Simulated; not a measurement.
# Bands by layer and vacuum level of monolayer InSe, part 2 of 2

How far below the vacuum do the levels of monolayer InSe lie, and where along the normal do they sit?

What experiments report for this system:
- Band energy, depth of valence band inversion: VBM (along Gamma-K) above the upper valence band at Gamma: 50 meV (micro-ARPES; exfoliated monolayer under graphene; 100 K; Noisy data; graphene-covered monolayer; inversion depth small compared with its uncertainty). “Indirect to direct gap crossover in two-dimensional InSe revealed by ARPES”, 2019, arxiv:1901.06943.

DFT, PBEsol, plane-wave PAW, default files, scalar-relativistic (the session's first sound run).

So far, gap on the k-mesh (eV): step 2 (relaxing the atoms) 1.62.

## Step 3: Layer-resolved bands, DOS and potential (continued)

Shapes are the site's partial DOS without matrix elements, which overweights lines from ligand s bands. Intensity against emission energy less the core level's binding energy, zero at the valence-band maximum; read off at these points; values in % of the unpolarised maximum:

```tsv
emission energy less the core level's binding energy (eV)	Se K-beta valence	Se K-beta valence, E along x	Se K-beta valence, E along y	Se K-beta valence, E along z	Se L3-N1
-15.0	2.08	2.08	2.08	2.09	13.3
-14.0	2.82	2.86	2.86	2.73	30.2
-13.0	3.04	3.16	3.16	2.81	40.3
-12.0	3.17	3.33	3.33	2.86	90.0
-11.0	3.48	3.66	3.66	3.13	69.6
-10.0	4.15	4.36	4.36	3.72	20.2
-9.0	5.46	5.81	5.81	4.78	8.53
-8.0	7.90	8.57	8.57	6.58	4.94
-7.0	12.9	14.3	14.3	9.90	3.83
-6.0	22.9	26.2	26.2	16.3	5.60
-5.0	34.8	39.6	39.6	25.1	7.68
-4.0	45.1	47.7	47.7	39.7	6.15
-3.0	66.8	65.1	65.1	70.2	5.86
-2.0	95.3	89.0	89.0	108	4.72
-1.6	99.9	92.3	92.3	115	4.42
-1.5	99.9	92.1	92.1	115	4.26
-1.0	92.3	84.4	84.4	108	3.18
0.0	58.4	49.7	49.7	75.8	1.59
1.0	29.2	24.2	24.2	39.1	0.818
```

The spectra weight each projected shell by its atomic cross section (Dirac–Hartree–Slater) and angular factor, for linear light with the analyser at 10° from the polarisation. Broadening, on top of any smearing of the DOS itself: a Gaussian of 0.1 eV and a Lorentzian of 0.05 eV plus 0.03 times the binding energy (full widths), Fermi edge at 300 K. Each atom is damped by exp[−depth/(λ cos θ)], θ = 30° from the normal, λ from the universal curve. Curves are cut 10 eV under the photon energy, above any shell that the free atom's threshold puts out of reach, or at the lower edge of the window: 10.4 eV at 21.2 eV, 16 eV at 40.8 eV, 16 eV at 1486.7 eV and 16 eV at 9251.7 eV. Dipole terms alone, which is rough above 3 keV; no background, satellites or final-state effects.

Share of each shell in the spectrum's area (%), by photon energy:

```tsv
shell	21.2 eV	40.8 eV	1486.7 eV	9251.7 eV
Se 4s	0.0	1.3	6.5	34.0
Se 4p	94.8	5.3	9.2	11.7
In 5s	0.0	0.4	1.9	13.0
In 5p	5.2	0.5	1.2	3.5
In 4d	0.0	92.4	81.2	37.8
```

Regions along c: top from 11.5 to 16.8 Å, middle from 8.9 to 11.5 Å. The top region's edge passes close to a layer, so the weights are only a guide.

States with weight above 0.08 nearest the zero at K of the zone, within the window kept, -5.7 to 5.0 eV (levels that the program groups as degenerate share a row):

```tsv
E (eV)	weight, total	weight, top	weight, middle
-5.53	1.00	0.34	0.33
-4.74	1.00	0.45	0.10
-3.23	1.00	0.42	0.16
-2.88	1.00	0.46	0.09
-1.81	1.00	0.38	0.24
-1.31	1.00	0.44	0.12
-1.13	1.00	0.23	0.53
2.51	1.00	0.21	0.58
3.25	1.00	0.34	0.33
4.05	1.00	0.20	0.59
```

States with weight above 0.08 nearest the zero at Γ of the zone, within the window kept, -5.7 to 5.0 eV (levels that the program groups as degenerate share a row):

```tsv
E (eV)	weight, total	weight, top	weight, middle
-5.47	1.00	0.19	0.62
-3.06	1.00	0.39	0.21
-0.50	2.00	0.95	0.10
-0.42	2.00	0.96	0.07
-0.07	1.00	0.38	0.24
1.62	1.00	0.44	0.13
2.77	1.00	0.43	0.13
```

States with weight above 0.08 nearest the zero at M of the zone, within the window kept, -5.7 to 5.0 eV (levels that the program groups as degenerate share a row):

```tsv
E (eV)	weight, total	weight, top	weight, middle
-4.93	1.00	0.45	0.10
-2.60	1.00	0.31	0.37
-1.59	1.00	0.45	0.10
-1.58	1.00	0.43	0.14
-1.40	1.00	0.47	0.06
-0.98	1.00	0.28	0.44
2.26	1.00	0.30	0.41
2.37	1.00	0.39	0.21
4.18	1.00	0.36	0.28
4.50	1.00	0.36	0.27
```

The largest force component on a free atom is 0.063 eV/Å. The relaxation held a dispersion term that this run leaves out, so the two needn't agree; the term doesn't enter the levels.

## Step 4: With spin–orbit coupling

This step: DFT, PBEsol, plane-wave PAW, default files, with spin-orbit coupling.

Spin–orbit coupling splits and shifts levels of heavy atoms, so the bands are solved again with spinors.

input.yaml reads:

```yaml
crystal:
  lattice:
    - [3.9999999999, 0.0, 0.0]
    - [-2.0, 3.4641016151, 0.0]
    - [0.0, 0.0, 20.357712]
  atoms:
    - { symbol: Se, position: [0.3333333333, 0.6666666667, 0.6301632062] }
    - { symbol: In, position: [0.6666666667, 0.3333333333, 0.5676681333] }
    - { symbol: In, position: [0.6666666667, 0.3333333333, 0.4323986736] }
    - { symbol: Se, position: [0.3333333333, 0.6666666667, 0.3699358209] }
kpoints:
  mp_grid: { grid: [6, 6, 1] }
  band_path:
    path:
      - [0.3333333333333, 0.3333333333333, 0.0]
      - [0.0, 0.0, 0.0]
      - [0.5, 0.0, 0.0]
      - [0.3333333333333, 0.3333333333333, 0.0]
    npoints: 20
scf:
  occupations: { method: fermi_dirac, width: 0.02 }
  n_extra_bands: 16
hamiltonian:
  xc: pbesol
  pseudopotentials: { kind: paw_fr }
output:
  forces: true
  write_potential: true
  volumetric_format: []
  fatbands: true
magnetization:
  noncollinear: true
  spin_orbit: true
```

Started as:

```
$ dft run input.yaml --threads 4 --pin off --max-ram 10240MiB --backend cpu --events-out ev --progress --plain --runs-dir out
```

The job ended after 2.1 min (4 threads of Arm Neoverse V1, shared host; peak memory 2.1 GiB; 8.2 min of CPU time).

Numbers from this step:

```yaml
free_energy: -21905.1790 eV
fermi_energy: -0.01095 eV
gap_on_the_k_mesh: 1.601 eV
gap_on_the_path: 1.591 eV
least_direct_gap_on_the_path: 1.636 eV
valence_top_on_path: 0.0099 eV
ionisation_potential_upper_face: 5.955 eV
upper_vacuum_level_less_the_lowest_empty_level_kohn_sham_affinity: 4.354 eV
ionisation_potential_lower_face: 5.955 eV
```

Electronic bands along the path, in eV, zero at the valence-band maximum; v1 is the highest filled band, c1 the lowest empty one:

```tsv
point	v4	v3	v2	v1	c1	c2	c3	c4
K	-1.37	-1.31	-1.20	-1.11	2.48	2.50	3.15	3.29
halfway	-1.48	-1.43	-0.16	-0.14	3.09	3.19	3.27	3.30
Γ	-0.29	-0.29	-0.04	-0.04	1.60	1.60	2.74	2.74
halfway	-0.99	-0.99	-0.09	-0.09	2.80	2.80	2.83	2.83
M	-1.44	-1.44	-0.98	-0.98	2.23	2.23	2.36	2.36
halfway	-1.43	-1.38	-1.03	-0.98	2.60	2.62	2.88	2.97
K	-1.37	-1.31	-1.20	-1.11	2.48	2.50	3.15	3.29
```

The two runs compared:

```tsv
quantity	this run	base run	difference
ionisation potential, upper face (eV)	5.9553	5.9807	-0.0254
upper vacuum level less the lowest empty level (Kohn–Sham affinity) (eV)	4.3543	4.3624	-0.00810
gap on the k-mesh (eV)	1.6010	1.6184	-0.0174
```

The path shows an indirect gap of 1.59 eV (valence top between K and Γ, conduction bottom at Γ). The least direct gap is 1.64 eV.

## Step 5: Results

| Quantity | Value |
| --- | --- |
| ionisation potential | 5.98 eV |
| electron affinity (Kohn–Sham) | 4.36 eV |

**Reading.** The valence top of monolayer InSe lies 5.98 eV below the vacuum and the lowest empty level 4.36 eV without spin–orbit coupling (5.96 and 4.35 eV with it). The gap on the path is indirect, from a point between K and Γ to Γ; with spin–orbit coupling it is indirect, from a point between K and Γ to Γ, 1.59 eV. At 21.2 eV the valence spectrum has its highest listed peaks within 9.95 eV at 0.1 eV (Se 4p), 0.8 eV (Se 4p), 1.5 eV (Se 4p), 2.1 eV (Se 4p) and 2.7 eV (Se 4p). At 1486.7 eV the valence spectrum has its highest listed peaks within 13 eV at 0.8 eV (Se 4p), 1.5 eV (Se 4p), 2.1 eV (Se 4p) and 11.5 eV (Se 4s), and the deeper In 4d line at 13.7 eV is higher still (without the spin–orbit splitting that a measurement shows). The shell named is the one with most of the intensity, cross sections included, not always the one with most states there. In the main run, from 1486.7 eV towards hard X-rays the Se 4s share grows by 28 points, as its cross section falls more slowly with photon energy than those of the shells it gains on. With spin-orbit coupling on, the ionisation potential moves from 5.98 to 5.96 eV. No difference from the measured values is worked out, since they weren't matched one to one with these outputs. The in-plane lattice is the parent's, not this functional's own, and band edges are sensitive to such strain. Semilocal functionals put filled localised shells such as In 4d too near the top of the filled states. The affinity uses the Kohn–Sham gap, which is too small, so the true affinity is lower and the true ionisation potential usually higher.

[Logs are printed without paths, hosts, clocks, repeated set-up lines and the standing remarks that a program may print on its own settings, such as how far it seeks lower states.]

[Hosts, paths, dates, database ids (printed as entryN), source tags and the programs' standing remarks are cut or masked in the printed files.]

[Maps of the electrostatic potential energy from the program leave out the sawtooth potential of an applied field or a dipole correction, so their vacuum need not be flat; work functions include it.]
